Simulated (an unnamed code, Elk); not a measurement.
**Accuracy in the optics of TiS (model structure)**

Aim: to see which settings the spectrum of TiS (model structure) depends on. The structure is a model built here, which may or may not match a known phase. The cell is first relaxed with the unnamed code.

Main program and level: Elk 11.2.3 (patched build); DFT, LDA, all-electron APW+lo, Dirac cores, scalar-relativistic bands, independent-particle optical response without local fields.

## 1. The structure

The cell holds 4 atoms: 2 Ti and 2 S. Its edges and angles: a = 4.670 Å, b = 4.296 Å, c = 30.104 Å, α = 90.0°, β = 90.0°, γ = 90.0°. All Sn replaced by Ti in a single layer of SnS. Vacuum lies along c. The height across the vacuum is the one that the program set for its solve, not the one typed.

Structure file:

```cif
data_structure
_symmetry_space_group_name_H-M 'P 1'
_symmetry_Int_Tables_number 1
_cell_length_a 4.6697
_cell_length_b 4.2958
_cell_length_c 30.1041
_cell_angle_alpha 90.000
_cell_angle_beta 90.000
_cell_angle_gamma 90.000
_cell_volume 603.90
loop_
_atom_site_label
_atom_site_type_symbol
_atom_site_fract_x
_atom_site_fract_y
_atom_site_fract_z
_atom_site_occupancy
Ti1 Ti 0.00000 0.00000 0.36669 1
Ti2 Ti 0.50000 0.50000 0.26198 1
S3 S 0.09910 0.00000 0.27393 1
S4 S 0.59910 0.50000 0.35474 1
```

## 2. Relaxation

Spectra hang on bond lengths, so the cell is first brought to its minimum.

This step: DFT, LDA, plane-wave PAW, default files, scalar-relativistic, relaxation (unnamed code).

Contents of input.yaml:

```yaml
crystal:
  lattice:
    - [4.66970738, 0.0, 0.0]
    - [0.0, 4.2958291, 0.0]
    - [0.0, 0.0, 18.92544]
  atoms:
    - { symbol: Ti, position: [0.0, 0.0, 0.58327526] }
    - { symbol: Ti, position: [0.5, 0.5, 0.41672474] }
    - { symbol: S, position: [0.0991, 0.0, 0.43572629] }
    - { symbol: S, position: [0.5991, 0.5, 0.56427371] }
  periodic: [true, true, false]
kpoints:
  mp_grid: { grid: [5, 5, 1] }
scf:
  occupations: { method: fermi_dirac, width: 0.05 }
hamiltonian:
  xc: lda
output:
  forces: true
  stress: true
relax:
  f_tol: 0.02
  max_steps: 50
  cell: {}
```

On the command line:

```bash
dft run input.yaml --threads 2 --pin off --max-ram 5120MiB --backend cpu --events-out ev --progress --plain --runs-dir out
```

Numbers of over 12 decimals in the logs are rounded to 6 here.

Log:

```text
[...]
F+E_penalty+E_count = -6645.34232213 eV   max|allowed force component| = 7.009e-4 eV/Å   (the final SCF, on the basis selected at the relaxed cell)
  cell:  # Å, volume = 316.1487 Å³
    - [3.240881, 0.0, 0.0]
    - [0.0, 3.240432, 0.0]
    - [0.0, 0.0, 30.104084]
  atoms:
    - { symbol: Ti, position: [0.049553, 0, 0.341894] }
    - { symbol: Ti, position: [0.549553, 0.500000, 0.286773] }
    - { symbol: S, position: [0.049547, 0, 0.260596] }
    - { symbol: S, position: [0.549547, 0.500000, 0.368071] }
[key lines of the parts left out:]
SCF converged after 7 iterations
Free energy (F): -6645.342322 eV
Fermi energy:    -4.207154 eV
P = ½ c Tr σ = -0.0166 N/m
```

Elapsed: 1.9 min, on 2 threads of Arm Neoverse V2, shared host; peak memory 0.63 GiB.

With the open boundary the program solves in a cell lengthened to 30.1 Å along the normal; volumes below are of that cell.

The steps of the relaxation:

```csv
step,energy less that of the first step (eV),largest force component (eV/Å),volume (Å³)
1,0.0000,2.8303,603.90
2,-1.7422,2.6828,585.20
3,-3.3732,2.0504,567.61
4,-4.6506,1.1322,546.85
5,-5.4874,0.9842,521.88
6,-5.9963,0.5390,502.65
7,-6.3754,0.2911,473.69
8,-6.6264,0.3157,440.13
9,-6.8003,0.5426,400.47
10,-7.4632,1.4495,373.87
11,-8.6125,1.4372,349.92
12,-9.4425,1.4371,318.20
13,-9.4730,2.1528,320.54
14,-9.8544,0.5947,313.16
15,-9.8972,0.1076,316.85
16,-9.5653,2.0883,297.31
17,-9.8983,0.0173,315.81
18,-9.8983,0.0009,316.15
19*,-9.8949,0.0007,316.15
```

Relaxation steps marked * repeat the geometry before them on a plane-wave basis chosen anew for their cell, so energy and pressure can jump there. Relaxation step 16 was tried and not accepted.

Forces are held to the 4 operations that the run works with; a distortion that breaks them can't arise in this run.

```csv
cell as run,before,after,change
a (Å),4.670,3.241,-30.6 %
b (Å),4.296,3.240,-24.6 %
```

The atoms that moved most (Å, along periodic axes as changes of fractional coordinates times the final cell, across vacuum about the mean position):

```csv
atom,dx,dy,dz,length
Ti1,0.161,0.000,-0.746,0.763
Ti2,0.161,0.000,0.746,0.763
S4,-0.161,0.000,0.401,0.432
S3,-0.161,0.000,-0.401,0.432
```

Final coordinates:

```xyz
4
Lattice="3.2409 0.0000 0.0000 0.0000 3.2404 0.0000 0.0000 0.0000 30.1041" Properties=species:S:1:pos:R:3
Ti    0.1606    0.0000   10.2924
Ti    1.7810    1.6202    8.6330
S     0.1606    0.0000    7.8450
S     1.7810    1.6202   11.0804
```

The relaxation ends with a largest force component of 7.0e-4 eV/Å.

## 3. Ground state

The self-consistent density comes first; it also tells whether there is a gap, which decides the occupations and the need for a Drude term.

This step: DFT, LDA, all-electron APW+lo, Dirac cores, scalar-relativistic bands, ground state (Elk 11.2.3 (patched build)).

The cell differs from the one that the last finished run ended in (c 30.104 → 18.925 Å).

Contents of elk.in:

```
tasks
  0
  120

xctype
  3

nempty
  10

lorbcnd
  .true.

rgkmax
  7.0

swidth
  0.0018375

maxscl
  100

epsengy
  1e-05

sppath
  './'

avec
  6.1243783886 0.0000000000 0.0000000000
  0.0000000000 6.1235289253 0.0000000000
  0.0000000000 0.0000000000 35.7638983880

atoms
  2
  'Ti.in'
  2
  0.0495527291 1.0000000000 0.5438394467   0.000 0.000 0.000
  0.5495527291 0.5000000000 0.4561605533   0.000 0.000 0.000
  'S.in'
  2
  0.0495472709 1.0000000000 0.4145216524   0.000 0.000 0.000
  0.5495472709 0.5000000000 0.5854783476   0.000 0.000 0.000

ngridk
  10 10 1

vkloff
  0.5000 0.5000 0.0000
```

On the command line:

```bash
OMP_NUM_THREADS=2 elk
```

Log:

```text
┌─────────────────────────┐
│ Elk code version 11.2.3 │
└─────────────────────────┘

All units are atomic (Hartree, Bohr, etc.)

┌─────────────────────────────────────────────────┐
│ Ground-state run starting from atomic densities │
└─────────────────────────────────────────────────┘

Lattice vectors :
   6.124378389       0.000000000       0.000000000
   0.000000000       6.123528925       0.000000000
   0.000000000       0.000000000       35.76389839

Reciprocal lattice vectors :
   1.025930292       0.000000000       0.000000000
[...]
valence                     :    36.00000000
 interstitial                :    5.847529810
 muffin-tins (core leakage)
  species : 1 (Ti)
[...]
species : 2 (S)
   atom 1                    :    14.57395496     (  0.8341957491E-04)
   atom 2                    :    14.57395496     (  0.8341957491E-04)
 total in muffin-tins        :    70.15247019
 total calculated charge     :    75.99970761
 total charge                :    76.00000000
 error                       :   0.2923880643E-03

┌──────────────────────────────┐
│ Self-consistent loop stopped │
└──────────────────────────────┘

Wrote STATE.OUT
[key lines of the parts left out:]
total energy                :     -2500.2167054036
```

This step gave:

- total energy: -2500 Ha
- Fermi energy: -0.05218 eV
- DOS at the Fermi level: 4.356 states/eV/cell

There are states at the Fermi level within the smearing, so the occupations stay smeared and the carriers get a Drude term.

## 4. Independent particles

The spectrum is a sum over vertical transitions between filled and empty bands at the fixed density, so many empty bands are needed.

This step: DFT, LDA, all-electron APW+lo, Dirac cores, scalar-relativistic bands, independent-particle optical response without local fields (Elk 11.2.3 (patched build)).

Edit elk.in of step 3 so:

```diff
@@ -1,4 +1,10 @@
 tasks
-  0
-  120
+  121
+
+optcomp
+  1 1
+  3 3
+
+intraband
+  .true.
 
@@ -17,9 +23,7 @@
 swidth
-  0.0018375
+  0.0055124
 
-maxscl
-  100
-
-epsengy
-  1e-05
+wplot
+  400 100 0
+  0.0 1.10248
```

On the command line:

```bash
OMP_NUM_THREADS=2 elk
```

Log:

```text
┌─────────────────────────────────┐
│ Elk code version 11.2.3 started │
└─────────────────────────────────┘

┌────────────────────┐
│ Current task : 121 │
└────────────────────┘
Info(checkmt): changed muffin-tin radius of species 1 (Ti) from   2.4000 to   2.3630
Info(checkmt): changed muffin-tin radius of species 2 (S) from   2.2000 to   2.1661

Info(findsymcrys): atomic basis shift (lattice) :
  0.9504472709       0.000000000      0.4561605533
See GEOMETRY.OUT for new atomic positions

Info(dielectric):
 dielectric tensor written to EPSILON_ij.OUT
 optical conductivity written to SIGMA_ij.OUT
 plasma frequency written to PLASMA_ij.OUT
 for components
  i = 1, j = 1
  i = 3, j = 3

┌──────────────────┐
│ Elk code stopped │
└──────────────────┘
```

The absorbance of the free sheet, E ∥ x has structure finer than the step of the table below, so its rows give means over 0.5 eV, whole bins alone (the curve runs from 0.3 to 16.4 eV). Peaks (eV: height): 1.50: 10.8, 5.92: 15.6, 8.78: 13.2, 11.18: 15.3.

Sum at mesh points, not converged in k. Absorbance of the free sheet, E ∥ x against photon energy; means over each step:

```csv
photon energy (eV),"absorbance of the free sheet, E ∥ x (%)"
1.0,5.20
1.5,9.55
2.0,7.76
2.5,4.65
3.0,5.16
3.5,7.34
4.0,7.11
4.5,10.3
5.0,11.6
5.5,14.2
6.0,14.7
6.5,12.0
7.0,11.4
7.5,10.7
8.0,9.22
8.5,10.4
9.0,10.7
9.5,9.17
10.0,10.7
10.5,11.3
11.0,13.3
11.5,11.4
12.0,9.14
12.5,9.39
13.0,8.55
13.5,6.41
14.0,6.92
14.5,5.64
15.0,5.68
15.5,5.82
16.0,4.58
```

## 5. RPA with local fields

The induced potential is part of this response.

This step: DFT, LDA, all-electron APW+lo, Dirac cores, scalar-relativistic bands, RPA, optical limit (Elk 11.2.3 (patched build)).

Edit elk.in of step 4 so:

```diff
@@ -1,3 +1,9 @@
 tasks
-  121
+  320
+
+fxctype
+  1
+
+gmaxrf
+  2
```

On the command line:

```bash
OMP_NUM_THREADS=2 elk
```

Log:

```text
┌─────────────────────────────────┐
│ Elk code version 11.2.3 started │
└─────────────────────────────────┘

┌────────────────────┐
│ Current task : 320 │
└────────────────────┘
Info(checkmt): changed muffin-tin radius of species 1 (Ti) from   2.4000 to   2.3630
Info(checkmt): changed muffin-tin radius of species 2 (S) from   2.2000 to   2.1661

Info(findsymcrys): atomic basis shift (lattice) :
  0.9504472709       0.000000000      0.4561605533
See GEOMETRY.OUT for new atomic positions
```

The run was cut off at its time limit.

## 6. Broadening, 0.05 eV

In Elk the same width broadens the lines, damps the carriers and smears the Fermi surface, so the Drude weight can move with it.

This step: DFT, LDA, all-electron APW+lo, Dirac cores, scalar-relativistic bands, independent-particle optical response without local fields (Elk 11.2.3 (patched build)).

Edit elk.in of step 5 so:

```diff
@@ -1,9 +1,3 @@
 tasks
-  320
-
-fxctype
-  1
-
-gmaxrf
-  2
+  121
 
@@ -29,3 +23,3 @@
 swidth
-  0.0055124
+  0.0018375
```

On the command line:

```bash
OMP_NUM_THREADS=2 elk
```

Log:

```text
┌─────────────────────────────────┐
│ Elk code version 11.2.3 started │
└─────────────────────────────────┘

┌────────────────────┐
│ Current task : 121 │
└────────────────────┘
Info(checkmt): changed muffin-tin radius of species 1 (Ti) from   2.4000 to   2.3630
Info(checkmt): changed muffin-tin radius of species 2 (S) from   2.2000 to   2.1661

Info(findsymcrys): atomic basis shift (lattice) :
  0.9504472709       0.000000000      0.4561605533
See GEOMETRY.OUT for new atomic positions

Info(dielectric):
 dielectric tensor written to EPSILON_ij.OUT
 optical conductivity written to SIGMA_ij.OUT
 plasma frequency written to PLASMA_ij.OUT
 for components
  i = 1, j = 1
  i = 3, j = 3

┌──────────────────┐
│ Elk code stopped │
└──────────────────┘
```

The absorbance of the free sheet has structure finer than the step of the table below, so its rows give means over 0.5 eV, whole bins alone (the curve runs from 0.3 to 16.4 eV). Peaks (eV: height): base run 1.50: 10.8, 5.92: 15.6, 8.78: 13.2, 11.18: 15.3; broadening, 0.05 eV 4.72: 16.1, 5.47: 18.5, 5.92: 17.7, 6.45: 15.4, 8.78: 16.9, 11.03: 16.1, 11.25: 19.8.

The runs together. The absorbance of the free sheet by photon energy; means over each step:

```csv
photon energy (eV),base run (%),"broadening, 0.05 eV (%)"
1.0,5.20,4.15
1.5,9.55,11.0
2.0,7.76,7.81
2.5,4.65,3.80
3.0,5.16,4.75
3.5,7.34,7.61
4.0,7.11,6.47
4.5,10.3,10.8
5.0,11.6,11.5
5.5,14.2,14.8
6.0,14.7,15.3
6.5,12.0,11.8
7.0,11.4,11.3
7.5,10.7,10.5
8.0,9.22,9.04
8.5,10.4,10.3
9.0,10.7,10.8
9.5,9.17,8.73
10.0,10.7,10.8
10.5,11.3,11.2
11.0,13.3,14.2
11.5,11.4,11.0
12.0,9.14,8.85
12.5,9.39,9.45
13.0,8.55,8.75
13.5,6.41,5.83
14.0,6.92,7.19
14.5,5.64,5.27
15.0,5.68,5.65
15.5,5.82,6.12
16.0,4.58,4.46
```

## 7. A changed input

In this try the input is made faulty on purpose, to show what that does.

Edit elk.in of step 6 so:

```diff
@@ -23,3 +23,3 @@
 swidth
-  0.0018375
+  0.0055124
 
@@ -27,3 +27,3 @@
   400 100 0
-  0.0 1.10248
+  0.0 30
```

On the command line:

```bash
OMP_NUM_THREADS=2 elk
```

Log:

```text
┌─────────────────────────────────┐
│ Elk code version 11.2.3 started │
└─────────────────────────────────┘

┌────────────────────┐
│ Current task : 121 │
└────────────────────┘
Info(checkmt): changed muffin-tin radius of species 1 (Ti) from   2.4000 to   2.3630
Info(checkmt): changed muffin-tin radius of species 2 (S) from   2.2000 to   2.1661

Info(findsymcrys): atomic basis shift (lattice) :
  0.9504472709       0.000000000      0.4561605533
See GEOMETRY.OUT for new atomic positions

Info(dielectric):
 dielectric tensor written to EPSILON_ij.OUT
 optical conductivity written to SIGMA_ij.OUT
 plasma frequency written to PLASMA_ij.OUT
 for components
  i = 1, j = 1
  i = 3, j = 3

┌──────────────────┐
│ Elk code stopped │
└──────────────────┘
```

The run finished. A setting was moved off its sound value on purpose, so it serves as a test and not as the result.

The fault put into the input: the energy window typed in electronvolts.

The cure is to go back to the base run's input.

## 8. Ground state for the next step

The same ground state, with the settings of the next step.

This step: DFT, LDA, all-electron APW+lo, Dirac cores, scalar-relativistic bands, ground state (Elk 11.2.3 (patched build)).

Edit elk.in of step 7 so:

```diff
@@ -1,10 +1,4 @@
 tasks
-  121
-
-optcomp
-  1 1
-  3 3
-
-intraband
-  .true.
+  1
+  120
 
@@ -23,7 +17,9 @@
 swidth
-  0.0055124
+  0.0018375
 
-wplot
-  400 100 0
-  0.0 30
+maxscl
+  100
+
+epsengy
+  1e-05
 
@@ -49,3 +45,3 @@
 ngridk
-  10 10 1
+  6 6 1
```

On the command line:

```bash
OMP_NUM_THREADS=2 elk
```

Log:

```text
      :     -2500.1747318872

Density of states at Fermi energy :    68.86957070
 (states/Hartree/unit cell)

Estimated indirect band gap :   0.4696592222E-02
 from k-point 2 to k-point 11
Estimated direct band gap   :   0.1173069952E-01
 at k-point 1

Charges :
 core                        :    40.00000000
 valence                     :    36.00000000
 interstitial                :    5.858576075
 muffin-tins (core leakage)
  species : 1 (Ti)
   atom 1                    :    20.49730236     ( -0.3522142666E-05)
[...]
valence                     :    36.00000000
 interstitial                :    5.853179759
 muffin-tins (core leakage)
  species : 1 (Ti)
[...]
species : 2 (S)
   atom 1                    :    14.57215578     (  0.8338040652E-04)
   atom 2                    :    14.57215578     (  0.8338040652E-04)
 total in muffin-tins        :    70.14682024
 total calculated charge     :    75.99971435
 total charge                :    76.00000000
 error                       :   0.2856475133E-03

┌──────────────────────────────┐
│ Self-consistent loop stopped │
└──────────────────────────────┘

Wrote STATE.OUT
[key lines of the parts left out:]
total energy                :     -2500.2171340312
```

Read-outs, printed or worked out from the files:

```
Fermi energy           : -0.1436 eV
DOS at the Fermi level : 2.537 states/eV/cell
```

## 9. Coarser mesh, 6×6×1

A change of the response mesh tests the sum over the zone.

This step: DFT, LDA, all-electron APW+lo, Dirac cores, scalar-relativistic bands, independent-particle optical response without local fields (Elk 11.2.3 (patched build)).

Edit elk.in of step 8 so:

```diff
@@ -1,4 +1,10 @@
 tasks
-  1
-  120
+  121
+
+optcomp
+  1 1
+  3 3
+
+intraband
+  .true.
 
@@ -17,9 +23,7 @@
 swidth
-  0.0018375
+  0.0055124
 
-maxscl
-  100
-
-epsengy
-  1e-05
+wplot
+  400 100 0
+  0.0 1.10248
```

On the command line:

```bash
OMP_NUM_THREADS=2 elk
```

Log:

```text
┌─────────────────────────────────┐
│ Elk code version 11.2.3 started │
└─────────────────────────────────┘

┌────────────────────┐
│ Current task : 121 │
└────────────────────┘
Info(checkmt): changed muffin-tin radius of species 1 (Ti) from   2.4000 to   2.3630
Info(checkmt): changed muffin-tin radius of species 2 (S) from   2.2000 to   2.1661

Info(findsymcrys): atomic basis shift (lattice) :
  0.9504472709       0.000000000      0.4561605533
See GEOMETRY.OUT for new atomic positions

Info(dielectric):
 dielectric tensor written to EPSILON_ij.OUT
 optical conductivity written to SIGMA_ij.OUT
 plasma frequency written to PLASMA_ij.OUT
 for components
  i = 1, j = 1
  i = 3, j = 3

┌──────────────────┐
│ Elk code stopped │
└──────────────────┘
```

The sum runs over mesh points 0.32 Å⁻¹ apart with no interpolation, so peaks are partly noise of the mesh, and the Drude plasma energy, a sum over the Fermi surface, isn't converged.

The absorbance of the free sheet has structure finer than the step of the table below, so its rows give means over 0.5 eV, whole bins alone (the curve runs from 0.3 to 16.4 eV). Peaks (eV: height): base run 1.50: 10.8, 5.92: 15.6, 8.78: 13.2, 11.18: 15.3; coarser mesh, 6×6×1 3.75: 14.4, 5.03: 13.7, 5.70: 17.3, 6.45: 16.1, 8.55: 13.5, 9.97: 14.8, 11.55: 16.6.

The runs together. Absorbance of the free sheet against photon energy; means over each step:

```csv
photon energy (eV),base run (%),"coarser mesh, 6×6×1 (%)"
1.0,5.20,6.63
1.5,9.55,9.03
2.0,7.76,7.77
2.5,4.65,3.96
3.0,5.16,4.67
3.5,7.34,8.25
4.0,7.11,9.15
4.5,10.3,7.23
5.0,11.6,12.5
5.5,14.2,14.5
6.0,14.7,13.7
6.5,12.0,13.6
7.0,11.4,11.0
7.5,10.7,8.94
8.0,9.22,9.13
8.5,10.4,11.8
9.0,10.7,9.17
9.5,9.17,8.77
10.0,10.7,12.8
10.5,11.3,10.9
11.0,13.3,10.2
11.5,11.4,14.5
12.0,9.14,10.5
12.5,9.39,8.79
13.0,8.55,5.54
13.5,6.41,6.78
14.0,6.92,7.06
14.5,5.64,6.11
15.0,5.68,4.99
15.5,5.82,6.21
16.0,4.58,5.46
```

## 10. Outcome

The carriers' damping of 0.15 eV is typed, not computed; it shapes the response at the lowest energies. The run has no spin polarisation; magnetic order or correlation, untested here, could change the spectrum. The curves end at 16 eV, about where the summed bands run out. In the base run the cell is 18.9 Å high, and the in-plane polarisability is (ε − 1) times that height over 4π; a run in another cell uses its own height. In the base run the sum runs over mesh points 0.19 Å⁻¹ apart with no interpolation, so peaks are partly noise of the mesh, and the Drude plasma energy, a sum over the Fermi surface, isn't converged. Besides steps told in other documents, this task had 1 step that ran out of time and 1 run with a known fault of program or setting; those not told in a step above aren't shown.

[Machine, clock and banner lines and Python warnings are left out of the logs.]

[Logs are printed without paths, hosts, clocks, repeated set-up lines and the standing remarks that a program may print on its own settings, such as how far it seeks lower states.]

[Hosts, paths, dates, database ids (printed as entryN), source tags and the programs' standing remarks are cut or masked in the printed files.]
